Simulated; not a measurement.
# KAgF3 (Cmmm): how robust is the cRPA U?

Wanted: the sensitivity and cost of U and J for KAgF3 (Cmmm).

Calculated with an electronic-structure code; constrained RPA on LDA, plane waves, PAW.

**1. Starting point**

The structure is orthorhombic, space group Cmmm (No. 65). Conventional cell: a = 6.186 Å, b = 6.270 Å, c = 4.150 Å, α = 90.00°, β = 90.00°, γ = 90.00°. K has 12 F at 3.03 to 3.13 Å nearest. Ag has 6 F at 2.08 to 2.20 Å nearest. Nearest to F lie 2 Ag at 2.20 Å and 4 K at 3.03 Å. Nearest to F lie 2 Ag at 2.08 Å and 4 K at 3.09 to 3.13 Å. Farther neighbours and most contacts between anions are not listed.

Structure file:

```cif
data_structure
_symmetry_space_group_name_H-M 'P 1'
_symmetry_Int_Tables_number 1
_cell_length_a 4.4040
_cell_length_b 4.4040
_cell_length_c 4.1500
_cell_angle_alpha 90.000
_cell_angle_beta 90.000
_cell_angle_gamma 90.773
_cell_volume 80.48
loop_
_atom_site_label
_atom_site_type_symbol
_atom_site_fract_x
_atom_site_fract_y
_atom_site_fract_z
_atom_site_occupancy
K1 K 0.00000 0.00000 0.50000 1
Ag2 Ag 0.50000 0.50000 0.00000 1
F3 F 0.50000 0.00000 0.00000 1
F4 F 0.00000 0.50000 0.00000 1
F5 F 0.50000 0.50000 0.50000 1
```

The cell and positions come from the Crystallography Open Database and are kept as given unless a step says otherwise. The program's search for lower electronic states was switched off, so nothing shows that the state found is the lowest. The default PAW set here is soft_2. Its files were made with PBE.

**2. Base: Ag d + anion p, bands v14 to v1, 4×4×4 mesh, medium accuracy**

Constrained RPA screens the interaction with every transition except those inside the target bands, which a later many-body model would treat itself.

Contents of input.yaml:

```yaml
crystal:
  lattice:
    - [0.0, 0.02969848, -4.40386103]
    - [0.0, -4.40386103, 0.02969848]
    - [-4.15, 0.0, 0.0]
  atoms:
    - { symbol: K, position: [0.0, 0.0, 0.5] }
    - { symbol: Ag, position: [0.5, 0.5, 0.0] }
    - { symbol: F, position: [0.5, 0.0, 0.0] }
    - { symbol: F, position: [0.0, 0.5, 0.0] }
    - { symbol: F, position: [0.5, 0.5, 0.5] }
kpoints:
  mp_grid: { grid: [6, 6, 6] }
hamiltonian:
  xc: lda
scf:
  occupations: { method: gaussian, width: 0.08 }
  n_extra_bands: 19
  max_iter: 150
  lower_state_search: "off"
output:
  crpa:
    kmesh: [4, 4, 4]
    target_bands: [v14, v1]
    projections: [{ species: Ag, l: d, shell: 4 }, { species: F, l: p, shell: 2 }]
  local_orbitals:
    kmesh: [8, 8, 8]
    orbitals: [{ species: Ag, l: d, shell: 4 }, { species: F, l: p, shell: 2 }]
    window: { bands: [v14, v1] }
    seedname: lo
```

Command:

```console
> dft run input.yaml --threads 4 --pin off --max-ram 9216MiB --backend cpu --events-out ev --progress --plain --runs-dir out
```

Numbers of over 12 decimals in the logs are rounded to 6 here.

Log:

```text
scf.n_extra_bands = 19 over 25 filled bands (N_el = 49.0): the run solves 44 bands
Engine: dft, aarch64-unknown-linux-gnu
Pseudopotentials: kind: paw
Pseudopotential: K, paw, valence charge 9, recommended cutoff 420 eV (normal), K.paw
Pseudopotential: Ag, paw, valence charge 19, recommended cutoff 420 eV (normal), Ag.paw
Pseudopotential: F, paw, valence charge 7, recommended cutoff 420 eV (normal), F.paw
Functional definition: SPW92
  exchange = slater_x
  correlation = pw_c
Crystal: 5 atoms, lattice volume = 80.481 Å³
Basis set: ecut = 420 eV, 1585 PW (Γ)
Bands: 44, of which v1, the nominal top of the filled ones, is band 25 counted from 1 (24 counted from 0)
Symmetry: 8 space group operations
Space group: Cmmm (ITA 65), of the structure as read, at distance tolerance 4.3e-5 Å
k-points: 52 of 216
Non-local potential: K, projectors of the file, l = 0: 3, l = 1: 2, l = 2: 2
Non-local potential: Ag, projectors of the file, l = 0: 3, l = 1: 2, l = 2: 2, l = 3: 1
Non-local potential: F, projectors of the file, l = 0: 2, l = 1: 2, l = 2: 1
PAW form: soft (Blöchl's): semilocal exchange-correlation on the pseudo side does not see the compensation charge
PAW frozen core: K, regenerated for the run's functional, and the local potential with it (the file was generated under x = pbe(κ = 0.804, μ = 0.219515), c = pbe(β = 0.066725))
PAW frozen core: Ag, regenerated for the run's functional, and the local potential with it (the file was generated under x = pbe(κ = 0.804, μ = 0.219515), c = pbe(β = 0.066725))
PAW frozen core: F, regenerated for the run's functional, and the local potential with it (the file was generated under x = pbe(κ = 0.804, μ = 0.219515), c = pbe(β = 0.066725))
PAW one-centre angular grid: K, 110 points (default); XC on 64 Gauss nodes
PAW one-centre angular grid: Ag, 590 points (default); XC on 64 Gauss nodes
PAW one-centre angular grid: F, 110 points (default); XC on 64 Gauss nodes
Initial density: superposition of atomic densities (neutral atoms: chi_scale 0, normalization atom), corrected by the library's trained network
Initial wavefunctions: pseudopotential atomic-orbital guess
Functional: x = slater, c = lda
SCF iter   1: F=—  HF=-11336.438882 eV  |F-HF|=—  |Δ(HF+E_count)|=         —  Δρ=1.83e-2  dr2=1.93e-1  ethr=1.77e-3  ⟨swp⟩=5.7  Hψ=10214  notcnv=0  defer=366
preconditioner: auto → Resta (q_TF=auto, 2.512 Å⁻¹)  ε∞=2.6  [insulator: Δε(μ)=0.138 eV  Ē_g=21.012 eV  σ=0.080 eV  W_gap=0.65  n_scr=18 (ndim 8)  ℏωp=26.5 eV  f_vac=0.142  D(μ)=0.90/eV (n_scr^D=0)  ε∞_Penn≈2.6]
SCF iter   2: F=—  HF=-11336.381350 eV  |F-HF|=—  |Δ(HF+E_count)|=   5.75e-2  Δρ=5.64e-3  dr2=1.20e-2  ethr=3.95e-4  ⟨swp⟩=2.0  Hψ=3760  notcnv=0  defer=635
[...]
Harris-Foulkes:  -11336.377612 eV  (|F-HF|=5.92e-9)
Internal energy: -11336.374325 eV  (E = F + TS)
E sigma→0 (E₀):  -11336.375969 eV
Entropy (-TS):   -0.003287 eV (-0.657 meV/atom)
Fermi energy:    5.061045 eV
--- Per-component energies (eV) ---
  E_band       = -612.003803
  E_kinetic    = 1389.908210
  E_local      = -5840.607825  (includes V_loc(G=0)·N_el)
  E_nonlocal   = 331.471547
  E_hartree    = 2423.361011
  E_xc         = -547.689094
  E_vxc        = -697.166785  (∫ρ·V_xc dr)
  E_paw        = -5074.123184  (= ΣΔE_a)
  E_vpaw       = -642.341991  (= ΣTr[D̂ρ^β])
  E_aug_tail   = 0.006202  (compensation charges beyond the density's cutoff)
  E_ewald      = -4020.023255
  E_core_change = 1.322063  (= ΣΔE_core)
  E_smearing   = -0.003287  (= −TS)
  E_closure    = -0.000000  (closes the sum)
  Σ components = -11336.377612   (vs F -11336.377612, Δ=0.00e0)
--- Band table (eV; the first three rows and the last of 52) ---
  k-point 0: bands = [... 21 lower, 2.0915, 2.1053, 2.5467, 2.5840, 7.6707, 11.9871, 12.1709, 13.5810, ... 15 higher]
  k-point 1: bands = [... 21 lower, 2.5326, 2.5383, 2.5858, 3.2842, 8.1688, 12.1899, 12.3739, 13.6030, ... 15 higher]
  k-point 2: bands = [... 21 lower, 2.5887, 3.0816, 3.0869, 4.0608, 9.4334, 12.0264, 12.8028, 14.0391, ... 15 higher]
  k-point 51: bands = [... 21 lower, 3.5152, 3.5217, 5.5617, 5.9424, 11.8447, 11.8883, 11.9188, 13.9445, ... 15 higher]
--- cRPA (band scheme, projected local orbitals): target bands 12..25 (1-based), 14 Wannier function(s), 4×4×4 mesh, 50 bands' worth read of 55 solved, ecut_chi 136.0 eV, v(q+G=0) probe_charge, pair densities all_electron ---
  χ-basis size per q: N_G = 279..296
  window electrons = 27.0000, filled by tetrahedron_uncorrected; constrained ε̄⁻¹(q = 0, 0) head = 0.459340; min gauge Gram eig = 0.7869
  Kanamori averages over each shell's own Wannier functions (sites counted from 0, functions from 1):
  Each shell's averages of U are screened by what lies outside the whole window alone: parameters of one model of all the shells.
    Site 1, 4D, 5 of 5 d orbitals (Wannier functions 1, 2, 3, 4, 5; wannier90's mr 1, 2, 3, 4, 5):
      screened: U = 9.2259 eV, U' = 8.0420 eV, J = 0.5893 eV
      screened, to within: U = 2.4e-2 eV, U' = 2.4e-2 eV, J = 8.1e-4 eV
      bare: V = 19.4581 eV, V' = 17.9461 eV, J = 0.7516 eV
    Site 2, 2P, 3 of 3 p orbitals (Wannier functions 6, 7, 8; wannier90's mr 1, 2, 3):
      screened: U = 9.6006 eV, U' = 7.8900 eV, J = 0.8481 eV
      screened, to within: U = 2.3e-2 eV, U' = 2.3e-2 eV, J = 1.2e-3 eV
      bare: V = 22.2767 eV, V' = 20.1393 eV, J = 1.0617 eV
    Site 3, 2P, 3 of 3 p orbitals (Wannier functions 9, 10, 11; wannier90's mr 1, 2, 3):
      screened: U = 9.6006 eV, U' = 7.8900 eV, J = 0.8481 eV
      screened, to within: U = 2.3e-2 eV, U' = 2.3e-2 eV, J = 1.2e-3 eV
      bare: V = 22.2767 eV, V' = 20.1393 eV, J = 1.0617 eV
    Site 4, 2P, 3 of 3 p orbitals (Wannier functions 12, 13, 14; wannier90's mr 1, 2, 3):
      screened: U = 9.7903 eV, U' = 8.0560 eV, J = 0.8595 eV
      screened, to within: U = 2.2e-2 eV, U' = 2.2e-2 eV, J = 1.3e-3 eV
      bare: V = 22.4795 eV, V' = 20.3152 eV, J = 1.0744 eV
  Hermiticity witness max|P − P†| over intra, direct and exchange elements: 8.88e-15 eV (screened), 2.78e-17 eV (bare)
  Reality witness max|Im| over intra, direct and exchange elements: 6.23e-10 eV (screened), 1.25e-9 eV (bare)
[key lines of the parts left out:]
SCF converged after 7 iterations
Free energy (F): -11336.377612 eV
```

Run time: 11 min. Hardware: 4 threads of Arm Neoverse V2, shared host; peak memory 0.76 GiB.

The column dr2 measures how far the density is from self-consistency, as an energy; F and HF (Harris–Foulkes) agree once it is small.

This step gave:

```yaml
u: 9.226 eV
u_prime_inter_orbital: 8.042 eV
j: 0.5893 eV
bare_v: 19.46 eV
bare_j: 0.7516 eV
stated_bound_on_u: 0.02366 eV
u_over_bare_v: 0.4741
electrons_in_the_window: 27.00
head_of_the_constrained_inverse_dielectric_matrix: 0.4593
least_eigenvalue_of_the_projection_s_overlap: 0.7869
target_functions: 14
bands_in_the_sums: 50
r_m_s_miss_of_the_model_bands: 5.55e-5 eV
width_of_the_target_bands: 8.020 eV
weight_of_the_projected_orbitals_in_the_window: 0.9747
```

On the Ag d shell, screening brings the on-site interaction from 19.5 eV down to U = 9.23 eV.

**3. Changed: 2×2×4 mesh**

input.yaml, the sections that differ from step 2:

```yaml
output:
  crpa:
    kmesh: [2, 2, 4]
    target_bands: [v14, v1]
    projections: [{ species: Ag, l: d, shell: 4 }, { species: F, l: p, shell: 2 }]
# crystal, kpoints, hamiltonian, scf: as in step 2
```

Log:

```text
[...]
Crystal: 5 atoms, lattice volume = 80.481 Å³
Basis set: ecut = 420 eV, 1585 PW (Γ)
Bands: 44, of which v1, the nominal top of the filled ones, is band 25 counted from 1 (24 counted from 0)
[... 1 set-up line as in the run before ...]
[...]
k-points: 52 of 216
[...]
SCF iter   1: F=—  HF=-11336.438882 eV  |F-HF|=—  |Δ(HF+E_count)|=         —  Δρ=1.83e-2  dr2=1.93e-1  ethr=1.77e-3  ⟨swp⟩=5.7  Hψ=10214  notcnv=0  defer=366
[...]
SCF iter   7: F=-11336.377612 eV  HF=-11336.377612 eV  |F-HF|=5.92e-9  |Δ(HF+E_count)|=   1.02e-7  Δρ=5.80e-6  dr2=1.40e-8  ethr=2.04e-10  ⟨swp⟩=10.6  Hψ=11713  notcnv=0
SCF 1 converged in 7 iterations: F = -11336.377612 eV  dr2 = 1.40e-8
[...]
NSCF: frozen V_eff on 9 k-points
[...]
cRPA screening: q 1/16
cRPA screening: q 2/16
cRPA screening: q 4/16 (q-point 3)
cRPA screening: q 5/16
cRPA screening: q 7/16 (q-point 6)
[...]
χ-basis size per q: N_G = 279..296
[...]
screened: U = 9.2896 eV, U' = 8.1067 eV, J = 0.5888 eV
      screened, to within: U = 3.8e-2 eV, U' = 3.8e-2 eV, J = 8.3e-4 eV
      bare: V = 19.4704 eV, V' = 17.9597 eV, J = 0.7510 eV
    Site 2, 2P, 3 of 3 p orbitals (Wannier functions 6, 7, 8; wannier90's mr 1, 2, 3):
      screened: U = 9.7394 eV, U' = 8.0279 eV, J = 0.8476 eV
      screened, to within: U = 3.1e-2 eV, U' = 3.0e-2 eV, J = 1.3e-3 eV
      bare: V = 22.2925 eV, V' = 20.1550 eV, J = 1.0608 eV
    Site 3, 2P, 3 of 3 p orbitals (Wannier functions 9, 10, 11; wannier90's mr 1, 2, 3):
      screened: U = 9.7394 eV, U' = 8.0279 eV, J = 0.8476 eV
      screened, to within: U = 3.1e-2 eV, U' = 3.0e-2 eV, J = 1.3e-3 eV
      bare: V = 22.2925 eV, V' = 20.1550 eV, J = 1.0608 eV
    Site 4, 2P, 3 of 3 p orbitals (Wannier functions 12, 13, 14; wannier90's mr 1, 2, 3):
      screened: U = 9.8241 eV, U' = 8.0884 eV, J = 0.8601 eV
      screened, to within: U = 3.3e-2 eV, U' = 3.3e-2 eV, J = 1.3e-3 eV
      bare: V = 22.5098 eV, V' = 20.3444 eV, J = 1.0750 eV
[...]
[key lines of the parts left out:]
SCF converged after 7 iterations
Free energy (F): -11336.377612 eV
Fermi energy:    5.061045 eV
```

The job ended after 66 s (4 threads; peak memory 0.66 GiB).

Numbers from this step:

```
U                                                 : 9.290 eV
U prime (inter-orbital)                           : 8.107 eV
J                                                 : 0.5888 eV
bare V                                            : 19.47 eV
bare J                                            : 0.7510 eV
stated bound on U                                 : 0.03718 eV
U over bare V                                     : 0.4771
electrons in the window                           : 27
head of the constrained inverse dielectric matrix : 0.4722
least eigenvalue of the projection's overlap      : 0.7869
target functions                                  : 14
bands in the sums                                 : 50
width of the target bands                         : 8.020 eV
weight of the projected orbitals in the window    : 0.9747
```

On the Ag d shell, screening brings the on-site interaction from 19.5 eV down to U = 9.29 eV.

**4. Changed: 2×2×2 mesh**

Changes to input.yaml since step 3:

```diff
@@ -22,3 +22,3 @@
   crpa:
-    kmesh: [2, 2, 4]
+    kmesh: [2, 2, 2]
     target_bands: [v14, v1]
```

Log:

```text
[...]
Crystal: 5 atoms, lattice volume = 80.481 Å³
Basis set: ecut = 420 eV, 1585 PW (Γ)
Bands: 44, of which v1, the nominal top of the filled ones, is band 25 counted from 1 (24 counted from 0)
[... 1 set-up line as in the run before ...]
[...]
k-points: 52 of 216
[...]
screened: U = 9.7304 eV, U' = 8.0178 eV, J = 0.8482 eV
      screened, to within: U = 2.9e-2 eV, U' = 2.9e-2 eV, J = 1.3e-3 eV
      bare: V = 22.3333 eV, V' = 20.1946 eV, J = 1.0614 eV
    Site 4, 2P, 3 of 3 p orbitals (Wannier functions 12, 13, 14; wannier90's mr 1, 2, 3):
      screened: U = 9.9756 eV, U' = 8.2383 eV, J = 0.8596 eV
      screened, to within: U = 2.7e-2 eV, U' = 2.7e-2 eV, J = 1.4e-3 eV
      bare: V = 22.5310 eV, V' = 20.3655 eV, J = 1.0738 eV
[...]
[key lines of the parts left out:]
SCF converged after 7 iterations
Free energy (F): -11336.377612 eV
Fermi energy:    5.061045 eV
```

Elapsed: 26 s, on 4 threads; peak memory 0.65 GiB; 98 s of CPU time.

This step gave:

```yaml
u: 9.311 eV
u_prime_inter_orbital: 8.129 eV
j: 0.5885 eV
bare_v: 19.49 eV
bare_j: 0.7506 eV
stated_bound_on_u: 0.03227 eV
u_over_bare_v: 0.4776
electrons_in_the_window: 27
head_of_the_constrained_inverse_dielectric_matrix: 0.4732
least_eigenvalue_of_the_projection_s_overlap: 0.7869
target_functions: 14
bands_in_the_sums: 50
width_of_the_target_bands: 8.020 eV
weight_of_the_projected_orbitals_in_the_window: 0.9747
```

On the Ag d shell, screening brings the on-site interaction from 19.5 eV down to U = 9.31 eV.

**5. Changed: accuracy high**

Changes to input.yaml since step 4:

```diff
@@ -22,4 +22,5 @@
   crpa:
-    kmesh: [2, 2, 2]
+    kmesh: [4, 4, 4]
     target_bands: [v14, v1]
     projections: [{ species: Ag, l: d, shell: 4 }, { species: F, l: p, shell: 2 }]
+    accuracy: high
```

Log:

```text
[...]
Crystal: 5 atoms, lattice volume = 80.481 Å³
Basis set: ecut = 420 eV, 1585 PW (Γ)
Bands: 44, of which v1, the nominal top of the filled ones, is band 25 counted from 1 (24 counted from 0)
[... 1 set-up line as in the run before ...]
[...]
k-points: 52 of 216
[...]
screened: U = 9.6017 eV, U' = 7.8911 eV, J = 0.8482 eV
      screened, to within: U = 1.3e-3 eV, U' = 1.3e-3 eV, J = 1.2e-4 eV
      bare: V = 22.2767 eV, V' = 20.1393 eV, J = 1.0617 eV
    Site 4, 2P, 3 of 3 p orbitals (Wannier functions 12, 13, 14; wannier90's mr 1, 2, 3):
      screened: U = 9.7916 eV, U' = 8.0571 eV, J = 0.8596 eV
      screened, to within: U = 1.4e-3 eV, U' = 1.4e-3 eV, J = 1.2e-4 eV
      bare: V = 22.4795 eV, V' = 20.3152 eV, J = 1.0744 eV
[...]
[key lines of the parts left out:]
SCF converged after 7 iterations
Free energy (F): -11336.377612 eV
Fermi energy:    5.061045 eV
```

Wall time 15 min (4 threads); peak memory 0.83 GiB; 60 min of CPU time.

This step gave:

```
U                                                 : 9.226 eV
U prime (inter-orbital)                           : 8.042 eV
J                                                 : 0.5894 eV
bare V                                            : 19.46 eV
bare J                                            : 0.7516 eV
stated bound on U                                 : 0.001054 eV
U over bare V                                     : 0.4742
electrons in the window                           : 27.00
head of the constrained inverse dielectric matrix : 0.4593
least eigenvalue of the projection's overlap      : 0.7869
target functions                                  : 14
bands in the sums                                 : 50
width of the target bands                         : 8.020 eV
weight of the projected orbitals in the window    : 0.9747
```

On the Ag d shell, screening brings the on-site interaction from 19.5 eV down to U = 9.23 eV.

**6. Changed: sums over states**

Changes to input.yaml since step 5:

```diff
@@ -25,2 +25,4 @@
     projections: [{ species: Ag, l: d, shell: 4 }, { species: F, l: p, shell: 2 }]
-    accuracy: high
+    accuracy: sum_over_states
+    n_empty_bands: 25
+    ecut_chi: 70
```

Log:

```text
[...]
Crystal: 5 atoms, lattice volume = 80.481 Å³
Basis set: ecut = 420 eV, 1585 PW (Γ)
Bands: 44, of which v1, the nominal top of the filled ones, is band 25 counted from 1 (24 counted from 0)
[... 1 set-up line as in the run before ...]
[...]
k-points: 52 of 216
[...]
bare: V = 22.2767 eV, V' = 20.1393 eV, J = 1.0617 eV
    Site 3, 2P, 3 of 3 p orbitals (Wannier functions 9, 10, 11; wannier90's mr 1, 2, 3):
      screened: U = 10.5898 eV, U' = 8.7254 eV, J = 0.9227 eV
      bare: V = 22.2767 eV, V' = 20.1393 eV, J = 1.0617 eV
    Site 4, 2P, 3 of 3 p orbitals (Wannier functions 12, 13, 14; wannier90's mr 1, 2, 3):
      screened: U = 10.8531 eV, U' = 8.9659 eV, J = 0.9328 eV
      bare: V = 22.4795 eV, V' = 20.3152 eV, J = 1.0744 eV
[...]
[key lines of the parts left out:]
SCF converged after 7 iterations
Free energy (F): -11336.377612 eV
Fermi energy:    5.061045 eV
```

Elapsed: 34 s, on 4 threads; peak memory 0.61 GiB.

This variant gives U = 10.41 eV against 9.23 eV. It is a finite sum over empty states with no bound on its error and stays out of the table below.

**7. Changed: orbitals of another atom**

Changes to input.yaml since step 6:

```diff
@@ -24,5 +24,2 @@
     target_bands: [v14, v1]
-    projections: [{ species: Ag, l: d, shell: 4 }, { species: F, l: p, shell: 2 }]
-    accuracy: sum_over_states
-    n_empty_bands: 25
-    ecut_chi: 70
+    projections: [{ species: F, l: p }]
```

Log:

```text
Error: invalid value for `output.crpa.projections`: 9 orbital(s) selected but the target window spans 14 band(s); name one orbital per band of it
```

The job ended after 0.1 s (4 threads; peak memory 0.084 GiB).

The input was rejected at the start.

The program's message: “Error: invalid value for `output.crpa.projections`: 9 orbital(s) selected but the target window spans 14 band(s); name one orbital per band of it”

The fault put into this input: trial orbitals that do not match the target bands.

**8. Side by side**

Times are wall times on 4 threads of Arm Neoverse V2, shared host, good to a factor of about two.

```tsv
run	bare V (eV)	U (eV)	J (eV)	bound on U (eV)	width (eV)	time
target window	19.46	9.226	0.589	0.0237	8.02	11 min
2×2×4 mesh	19.47	9.290	0.589	0.0372	8.02	66 s
2×2×2 mesh	19.49	9.311	0.589	0.0323	8.02	26 s
accuracy high	19.46	9.226	0.589	0.0011	8.02	15 min
```

**9. Results**

- target window: U 9.23 eV, J 0.59 eV
- 2×2×4 mesh: U 9.29 eV, J 0.59 eV
- 2×2×2 mesh: U 9.31 eV, J 0.59 eV
- accuracy high: U 9.23 eV, J 0.59 eV

**Reading.** 2×2×4 mesh moves U by +0.06 eV at 0.097 times the time. 2×2×2 mesh moves U by +0.08 eV at 0.039 times the time. Accuracy high moves U by +0.0002 eV (within the solver's bounds, for the mean over orbitals). The printed bound covers the solver alone, not the mesh, and no denser mesh than the base was run. The parent state is non-magnetic and the interaction static (zero frequency); U depends on the window and the orbitals, so it belongs to this model alone. A window that holds the anion p bands defines a model with explicit ligands; its U belongs to that model and is not the U of DFT+U.

[Paths, hosts, dates, memory and timing lines, banners, echoed tables and standing remarks are left out of the program output.]

[Logs are printed without paths, hosts, clocks, repeated set-up lines and the standing remarks that a program may print on its own settings, such as how far it seeks lower states.]

[Runs of the session that timed out or met a known fault of the program may be left out.]

[Hosts, paths, dates, database ids (printed as entryN), source tags and the programs' standing remarks are cut or masked in the printed files.]
